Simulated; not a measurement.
**AlGaN2 (P3m1):H_i (antibonding, by N), thermodynamic levels from a 72-atom cell**

Aim: at which Fermi levels does H_i (antibonding, by N) in AlGaN2 (P3m1) change its charge? The model is a cell of 72 host atoms with 1 H put in.

Calculated with an electronic-structure code; place-levels on PBEsol runs: charge-transition levels and formation energies with image-charge correction and potential alignment at the atomic sites.

**1. Starting point**

The cell holds 73 atoms: 18 Al, 18 Ga, 36 N and 1 H. Its edges and angles: a = 9.440 Å, b = 9.440 Å, c = 10.193 Å, α = 90.0°, β = 90.0°, γ = 120.0°. It derives from AlGaN2 (space group P3m1). Nearest the centre at fractional (0.495, 0.505, 0.586): H73 at 0.00 Å, N39 at 1.03 Å, Al33 at 1.81 Å, Al65 at 1.81 Å, Ga38 at 1.92 Å, N47 at 2.37 Å, N15 at 2.37 Å, Al41 at 2.79 Å.

Structure file:

```xyz
73
Lattice="9.4401 0.0000 0.0000 -4.7200 8.1753 0.0000 0.0000 0.0000 10.1926" Properties=species:S:1:pos:R:3 pbc="T T T"
Al    0.0000    0.0000    5.0939
Ga    1.5733    0.9084    2.5339
N     1.5733    0.9084    0.5736
N     0.0000    0.0000    3.1959
Al    0.0000    0.0000   10.1902
Ga    1.5733    0.9084    7.6302
N     1.5733    0.9084    5.6700
N     0.0000    0.0000    8.2923
Al   -1.5733    2.7251    5.0939
Ga    0.0000    3.6335    2.5339
N     0.0000    3.6335    0.5736
N    -1.5733    2.7251    3.1959
Al   -1.5733    2.7251   10.1902
Ga    0.0000    3.6335    7.6302
N     0.0000    3.6335    5.6700
N    -1.5733    2.7251    8.2923
Al   -3.1467    5.4502    5.0939
Ga   -1.5733    6.3586    2.5339
N    -1.5733    6.3586    0.5736
N    -3.1467    5.4502    3.1959
Al   -3.1467    5.4502   10.1902
Ga   -1.5733    6.3586    7.6302
N    -1.5733    6.3586    5.6700
N    -3.1467    5.4502    8.2923
Al    3.1467    0.0000    5.0939
Ga    4.7200    0.9084    2.5339
N     4.7200    0.9084    0.5736
N     3.1467    0.0000    3.1959
Al    3.1467    0.0000   10.1902
Ga    4.7200    0.9084    7.6302
N     4.7200    0.9084    5.6700
N     3.1467    0.0000    8.2923
Al    1.5733    2.7251    5.0939
Ga    3.1467    3.6335    2.5339
N     3.1467    3.6335    0.5736
N     1.5733    2.7251    3.1959
Al    1.5733    2.7251   10.1902
Ga    3.1467    3.6335    7.6302
N     3.1467    3.6335    5.6700
N     1.5733    2.7251    8.2923
Al    0.0000    5.4502    5.0939
Ga    1.5733    6.3586    2.5339
N     1.5733    6.3586    0.5736
N     0.0000    5.4502    3.1959
Al    0.0000    5.4502   10.1902
Ga    1.5733    6.3586    7.6302
N     1.5733    6.3586    5.6700
N     0.0000    5.4502    8.2923
Al    6.2934    0.0000    5.0939
Ga    7.8667    0.9084    2.5339
N     7.8667    0.9084    0.5736
N     6.2934    0.0000    3.1959
Al    6.2934    0.0000   10.1902
Ga    7.8667    0.9084    7.6302
N     7.8667    0.9084    5.6700
N     6.2934    0.0000    8.2923
Al    4.7200    2.7251    5.0939
Ga    6.2934    3.6335    2.5339
N     6.2934    3.6335    0.5736
N     4.7200    2.7251    3.1959
Al    4.7200    2.7251   10.1902
Ga    6.2934    3.6335    7.6302
N     6.2934    3.6335    5.6700
N     4.7200    2.7251    8.2923
Al    3.1467    5.4502    5.0939
Ga    4.7200    6.3586    2.5339
N     4.7200    6.3586    0.5736
N     3.1467    5.4502    3.1959
Al    3.1467    5.4502   10.1902
Ga    4.7200    6.3586    7.6302
N     4.7200    6.3586    5.6700
N     3.1467    5.4502    8.2923
H     2.2957    4.1248    5.9763
```

Known beforehand: the electronic dielectric constant, (5.11, 5.11, 5.28), and the static one, (9.11, 9.11, 10.27), from a response run on this crystal (DFPT, PBEsol) at that run's own cell.

The cell's shortest repeat is 9.4 Å.

**2. What was run first**

A transition level is the Fermi level at which two charge states cost the same, so each charge needs its own total energy, at its own relaxed structure.

Each atom starts 0.05 Å or so off its site in a random direction: a symmetric start keeps its symmetry, and would miss off-centre moves and Jahn–Teller distortions. Forces are taken at one point at (¼, ¼, ¼). The cell holds 1 electron more than the neutral one, with a uniform background that keeps it neutral on the whole.

The sampling was tested on the host first: at the k-points planned (1x1x1 shifted 0.25 0.25 0.25) its energy lies -0.020 eV an atom from the dense-mesh value, under the bound of 0.02 eV set for this test; that bounds the host's error, not the defect's.

One of the inputs; charge, spin and start change from state to state.

Contents of qm1.relax/input.yaml:

```yaml
crystal:
  lattice:
    - [3.14668549, 0.0, 0.0]
    - [-1.57334275, 2.72510957, 0.0]
    - [0.0, 0.0, 5.09631801]
  atoms:
    - { symbol: Al, position: [0.0, 0.0, 0.99952902] }
    - { symbol: Ga, position: [0.66666667, 0.33333333, 0.4972043] }
    - { symbol: "N", position: [0.66666667, 0.33333333, 0.11255905] }
    - { symbol: "N", position: [0.0, 0.0, 0.62710764] }
  supercell: [3, 3, 2]
  defects:
    - { interstitial: { symbol: H, position: [0.49546, 0.50454, 0.586336] } }
total_charge: -1
basis:
  ecutwfc: 420
  xc_grid: 2
hamiltonian:
  xc: pbesol
kpoints:
  mp_grid: { grid: [1, 1, 1], shift: [0.25, 0.25, 0.25] }
scf:
  occupations: { method: fixed }
  max_iter: 100
output:
  forces: true
  charged_corrections: { epsilon: [5.11, 5.11, 5.28], static_epsilon: [9.11, 9.11, 10.27] }
relax:
  f_tol: 0.02
  max_steps: 80
  random_displacement: { amplitude: 0.05, seed: 9629 }
checkpoint:
  write: "../qm1.relax.run"
  compress: false
  write_wavefunctions: true
  write_every: 100000
```

Started as:

```console
$ dft run input.yaml --threads 4 --pin off --max-ram 7536MiB --backend cpu --events-out ev --progress --plain --runs-dir out
```

Defect states can disperse in a cell of this size, so the energy is taken again at a 2×2×2 shifted mesh, on the relaxed structure.

The run of this state that the levels use, under PBEsol:

Contents of qm1.point/input.yaml:

```yaml
crystal:
  checkpoint: "../qm1.relax.run"
  host: checkpoint
total_charge: -1
basis:
  ecutwfc: 420
  xc_grid: 2
hamiltonian:
  xc: pbesol
kpoints:
  mp_grid: { grid: [2, 2, 2], shift: [0.5, 0.5, 0.5] }
scf:
  occupations: { method: fermi_dirac, width: 0.01 }
  max_iter: 100
output:
  forces: true
  eigenvalues: true
  charged_corrections:
    epsilon: [5.11, 5.11, 5.28]
    static_epsilon: [9.11, 9.11, 10.27]
    defect_position: [0.49546, 0.50454, 0.586336]
  eigenstates: { localisation: true }
  populations: true
  band_densities: [{ bands: [v1, v1] }, { bands: [c1, c1] }]
  write_density: true
  write_potential: true
  volumetric_format: npy
  elf: true
checkpoint:
  read: "../qm1.relax.run"
  write: "../qm1.point.run"
  compress: false
  write_wavefunctions: false
  write_every: 100000
```

Relaxations under PBEsol at one point at (¼, ¼, ¼); times on 4 threads of Arm Neoverse V2, shared host:

```csv
charge,moment (μB),occupations,outcome,steps,largest displacement against the far atoms (Å),time
−1,0,fixed,converged,13,1.29,2 min
0,1,fixed,converged,16,1.16,5 min
+1,0,fixed,converged,7,0.21,68 s
```

Single points under PBEsol at a 2×2×2 shifted mesh; times on 4 threads of Arm Neoverse V2, shared host:

```csv
charge,moment (μB),occupations,outcome,time
−1,0,fermi-dirac,converged,72 s
0,1,fermi-dirac,converged,2.5 min
+1,0,fermi-dirac,converged,77 s
```

Distances (Å) from H73 to the nearest atoms after relaxation with PBEsol:

```csv
charge,moment (μB),1.,2.,3.,4.,5.,6.
−1,0,Ga 1.82,Ga 1.82,Ga 1.83,N 2.30,N 2.30,N 2.30
0,1,Ga 1.99,Ga 1.99,Ga 2.00,N 2.16,N 2.16,N 2.17
+1,0,N 1.05,Al 2.02,Al 2.02,Ga 2.07,N 2.31,N 2.31
```

**3. Placing the levels, PBEsol**

A charged cell interacts with its images and the background, and its potential has another zero than the host's. place-levels removes the first by a point-charge model, screened by the static dielectric constant since the ions have relaxed around the charge, and the second by comparing potentials at atoms far from the defect.

The host is a run of the defect-free crystal in the same cutoffs, grids and k-points, so that basis and sampling errors cancel in part in the differences. Its band edges come from a run of the primitive cell that searches the zone for them. The host is run in a cell of 36 atoms on a matching mesh. Chemical potentials are energies per atom of H (H2 molecule), run with the same functional and cutoff.

Contents of levels.point.yaml:

```yaml
host:
  run: host.point.run
  levels_from: { run: edges.point.run }
states: [qm1.point.run, q0_M1.point.run, qp1.point.run]
geometry_from:
  qm1.point.run: qm1.relax.run
  q0_M1.point.run: q0_M1.relax.run
  qp1.point.run: qp1.relax.run
  host.point.run: host.relax.run
chemical_potentials:
  H:
    energy: -15.609288
    dataset: "<sha256 of the dataset>"
epsilon: [5.11, 5.11, 5.28]
static_epsilon: [9.11, 9.11, 10.27]
vertical:
  - { from: qm1.point.run, to: qm1.point_neutral.run }
  - { from: qp1.point.run, to: qp1.point_neutral.run }
```

Started as:

```console
$ dft place-levels levels.point.yaml -- --threads 4 --pin off --max-ram 7536MiB
```

Numbers of over 12 decimals in the logs are rounded to 6 here.

The program printed:

```text
[... repeated set-up lines and file paths are left out, and long positions are rounded to six places ...]
(+1/0) 2.796 eV above the valence edge, 0.019 eV under the conduction edge; not on the lower envelope
(0/-1) 1.760 eV above the valence edge, 1.055 eV under the conduction edge; not on the lower envelope
(+1/-1) 2.278 eV above the valence edge, 0.537 eV under the conduction edge: charges between them are lowest nowhere
formation energy of charge +1: -0.029 eV with the Fermi level at the valence edge
formation energy of charge 0: +2.767 eV with the Fermi level at the valence edge
formation energy of charge -1: +4.526 eV with the Fermi level at the valence edge
vertical -1 to 0: no energy, since no alignment is typed
  the change from vertical[0].from (qm1.point.run) to vertical[0].to (qm1.point_neutral.run): by its potential at epsilon [5.11, 5.11, 5.28] it stands at 0.449 0.551 0.705, with an rms radius of about 2.1 Å (1.3 1.3 1.1 Å across the planes of the cell's [...]
vertical +1 to 0: no energy, since no alignment is typed
  the change from vertical[1].from (qp1.point.run) to vertical[1].to (qp1.point_neutral.run): by its potential at epsilon [5.11, 5.11, 5.28] it stands at 0.547 0.453 0.611, with an rms radius of about 5.2 Å (2.8 2.8 3.4 Å across the planes of the cell's [...]
  edges by pbesol of host.levels_from (edges.point.run), its mesh sampled to repeats of 30.58 Å (the valence edge +0.089 eV and the conduction edge -0.757 eV from those of the host's own run), gap 2.815 eV; the host is sampled to repeats of 18.88 Å
  the defect's cells are sampled to repeats of 18.88 Å, like sampling
  charge +1: -90542.0166 eV with its correction of +0.261 eV, at epsilon [9.11, 9.11, 10.27], aligned at sites: +0.0267 eV, mean over 36 atomic sites at or beyond 4.72 Å from the defect at [0.4955, 0.5045, 0.5863], with -0.000710 for the charge's moments and [...]
  charge 0: +0.000 eV for its dipole among its images, +0.000 omitted
  charge -1: -90520.6271 eV with its correction of +0.210 eV, at epsilon [9.11, 9.11, 10.27], aligned at sites: +0.0515 eV, mean over 36 atomic sites at or beyond 4.72 Å from the defect at [0.4955, 0.5045, 0.5863], with -0.004263 for the charge's moments and [...]
  of states[2] (qp1.point.run): it parts from the run at its places by a charge that spreads by about 2.8 Å along one vector (1.4 Å or more is wide), by its potential at epsilon [5.11, 5.11, 5.28], taken for that of held ions (one typed too small widens it), [...]
  of states[0] (qm1.point.run): its displacements don't fall off away from the defect: farther atoms stand 0.021 Å off the host's places. [...]
  of vertical[0].from (qm1.point.run): its displacements don't fall off away from the defect: farther atoms stand 0.021 Å off the host's places. [...]
  of vertical[0].to (qm1.point_neutral.run): its displacements don't fall off away from the defect: farther atoms stand 0.021 Å off the host's places. [...]
  of vertical[1].from (qp1.point.run): it parts from the run at its places by a charge that spreads by about 2.8 Å along one vector (1.4 Å or more is wide), by its potential at epsilon [5.11, 5.11, 5.28], taken for that of held ions (one typed too small [...]
  of vertical[1].to (qp1.point_neutral.run): its moments are held at its close (magnetization.spin_locking), by a field of 0.262 eV a Bohr magneton, and its energy and levels are of the state that this holds: a run that lets them go can end lower
```

Wall time 0.34 s (4 threads of Arm Neoverse V2, shared host).

Levels between the charges placed, in eV above the valence top:

```csv
,gap (eV),(+1/0),(0/−1)
PBEsol,2.82,2.80,1.76
```

Corrections by state:

```csv
charge,moment (μB),image terms and alignment (eV),band filling (eV),ε used,"over the lowest of its charge, as the program ranks them, band filling apart (eV)"
+1,0.0,0.261,-,"principal values (9.11, 9.11, 10.27)",0.000
0,1.0,0.000,-,-,0.000
−1,0.0,0.210,-,"principal values (9.11, 9.11, 10.27)",0.000
```

The charged structures listed were also run neutral, and place-levels reads from each pair, by the potential or the spins, how wide the charge is by which they differ; that can be the carrier of either run.

```csv
charge,rms radius (Å),spread where it is widest against the cell (Å),wide from (Å),reading
+1,5.2,2.78,1.42,wide
−1,2.1,1.27,1.42,narrow
```

The neutral runs of these pairs need not share the spin of the lowest neutral state, and very wide values only mean spread over the cell.

From the program's caveats on the states, each cut to its opening words:

- charge +1: it parts from the run at its places by a charge that spreads by about 2.8 Å along one vector (1.4 Å or more is wide), by its potential at epsilon [5.11, 5.11, [...]
- charge −1: its displacements don't fall off away from the defect: farther atoms stand 0.021 Å off the host's places

Chemical potentials of the elements' reference phases, run alike. Formation energy by charge state (elemental references; gap 2.82 eV):

```csv
charge,at valence top (eV),at conduction bottom (eV),correction included (eV)
+1,-0.03,2.79,0.26
0,2.77,2.77,0.00
−1,4.53,1.71,0.21
```

(Fermi level (eV), lowest formation energy (eV)): (0.00, -0.03), (0.26, 0.23), (0.51, 0.48), (0.77, 0.74), (1.02, 0.99), (1.28, 1.25), (1.54, 1.51), (1.79, 1.76), (2.05, 2.02), (2.30, 2.22), (2.56, 1.97), (2.82, 1.71)

**4. Effect of the sampling**

The relaxations' own energies give the levels at their sampling, for comparison.

Contents of levels.relax_mesh.yaml:

```yaml
host:
  run: host.relax.run
  levels_from: { run: edges.relax.run }
states: [qm1.relax.run, q0_M1.relax.run, qp1.relax.run]
chemical_potentials:
  H:
    energy: -15.609288
    dataset: "<sha256 of the dataset>"
```

Started as:

```console
$ dft place-levels levels.relax_mesh.yaml -- --threads 4 --pin off --max-ram 7536MiB
```

The program printed:

```text
[...]
formation energy of charge +1: -0.023 eV with the Fermi level at the valence edge
formation energy of charge 0: +2.774 eV with the Fermi level at the valence edge
formation energy of charge -1: +4.581 eV with the Fermi level at the valence edge
  edges by pbesol of host.levels_from (edges.relax.run), its mesh sampled to repeats of 30.58 Å (the valence edge +0.271 eV and the conduction edge -1.335 eV from those of the host's own run), gap 2.815 eV; the host is sampled to repeats of 13.89 Å
[... the lines on each state left out ...]
```

Run time: 0.14 s. Hardware: 4 threads.

Levels between neighbouring charges, in eV above the valence top:

```csv
,gap (eV),(+1/0),(0/−1)
"one point at (¼, ¼, ¼)",2.82,2.80,1.81
a 2×2×2 shifted mesh,2.82,2.80,1.76
```

Going from one point at (¼, ¼, ¼) to a 2×2×2 shifted mesh moves the levels that carry no band-filling term by up to 0.05 eV and formation energies against the elements by up to 0.05 eV.

**5. place-levels, r2SCAN**

r2SCAN on the same structure is run to see how far the result rests on the functional, though not on the errors that semilocal functionals share; the sampling changes too, to one point at (¼, ¼, ¼), so differences hold both changes.

Contents of qm1.r2scan/input.yaml:

```yaml
crystal:
  checkpoint: "../qm1.relax.run"
  host: checkpoint
total_charge: -1
basis:
  ecutwfc: 500
  xc_grid: 2
hamiltonian:
  xc: r2scan
kpoints:
  mp_grid: { grid: [1, 1, 1], shift: [0.25, 0.25, 0.25] }
scf:
  occupations: { method: fermi_dirac, width: 0.01 }
  max_iter: 100
output:
  forces: true
  eigenvalues: true
  charged_corrections:
    epsilon: [5.11, 5.11, 5.28]
    static_epsilon: [9.11, 9.11, 10.27]
    defect_position: [0.49546, 0.50454, 0.586336]
checkpoint:
  write: "../qm1.r2scan.run"
  compress: false
  write_wavefunctions: false
  write_every: 100000
```

Elapsed: 28 s, on 4 threads; peak memory 2.1 GiB; 1.8 min of CPU time.

Contents of levels.r2scan.yaml:

```yaml
host:
  run: host.r2scan.run
states: [qm1.r2scan.run, q0_M1.r2scan.run, qp1.r2scan.run]
geometry_from:
  qm1.r2scan.run: qm1.relax.run
  q0_M1.r2scan.run: q0_M1.relax.run
  qp1.r2scan.run: qp1.relax.run
  host.r2scan.run: host.relax.run
chemical_potentials:
  H:
    energy: -15.945667
    dataset: "<sha256 of the dataset>"
```

Started as:

```console
$ dft place-levels levels.r2scan.yaml -- --threads 4 --pin off --max-ram 7536MiB
```

The program printed:

```text
Error: geometry_from (host.relax.run): name the neutral relaxation on whose last places the host stands, to 0.0002 Å
```

The job ended after 0.04 s (4 threads).

The input was rejected at the start.

The program's message: “Error: geometry_from (host.relax.run): name the neutral relaxation on whose last places the host stands, to 0.0002 Å”

**6. Outcome**

| Property | Result |
| --- | --- |
| gap of the host | 2.82 eV (PBEsol) |
| level (plus 1/0) | 2.80 eV above the valence top, not a change between lowest states |
| level (0/minus 1) | 1.76 eV above the valence top, not a change between lowest states |
| level (plus 1/minus 1) | 2.28 eV above the valence top |
| lowest of the charges placed, just above the valence top (0.02 eV) | +1 |
| lowest of the charges placed, just below the conduction bottom (0.02 eV) | −1 |
| lowest formation energy at mid-gap of the charges run, elemental references | 1.38 eV |

Of the charges placed (−1, 0 and +1), the lowest changes at 2.28 eV (+1/−1) above the valence top, in a gap of 2.82 eV. (+1/−1) passes over charge 0, which lies 0.52 eV above the two there; a lower structure or spin state of it, if missed, would change that. Charges above +1 and below −1 were not placed, so these runs say nothing of levels that involve them. States placed: +1 at 0 μB; 0 at 1 μB; −1 at 0 μB. Other spin states or structures, where not listed, weren't placed. At charge −1 and 0 the atom put in ends up to 1.3 Å from its starting place, so the name tells the start alone and the levels can join different sites. H is taken at its element; compounds, which aren't counted here, bound the chemical potentials and would shift these formation energies. Going from one point at (¼, ¼, ¼) to a 2×2×2 shifted mesh moves the levels that carry no band-filling term by up to 0.05 eV and formation energies against the elements by up to 0.05 eV. Keep in mind: PBEsol makes the gap too small and tends to spread out bound carriers; where a gas molecule sets a chemical potential or the host's formation energy, its binding is uncorrected.

[Logs are printed without paths, hosts, clocks, repeated set-up lines and the standing remarks that a program may print on its own settings, such as how far it seeks lower states.]

[Hosts, paths, dates, database ids (printed as entryN), source tags and the programs' standing remarks are cut or masked in the printed files.]

[Where a table of states has a column of steps, it counts the stored structures, which are thinned; the runs took as many ionic steps or more.]

[A defect's name tells the site on which it was built; relaxed atoms can leave that site.]

[For some hosts the program warned that the k-mesh of the response run may be too coarse for force constants and the static dielectric constant; such warnings are not shown here.]
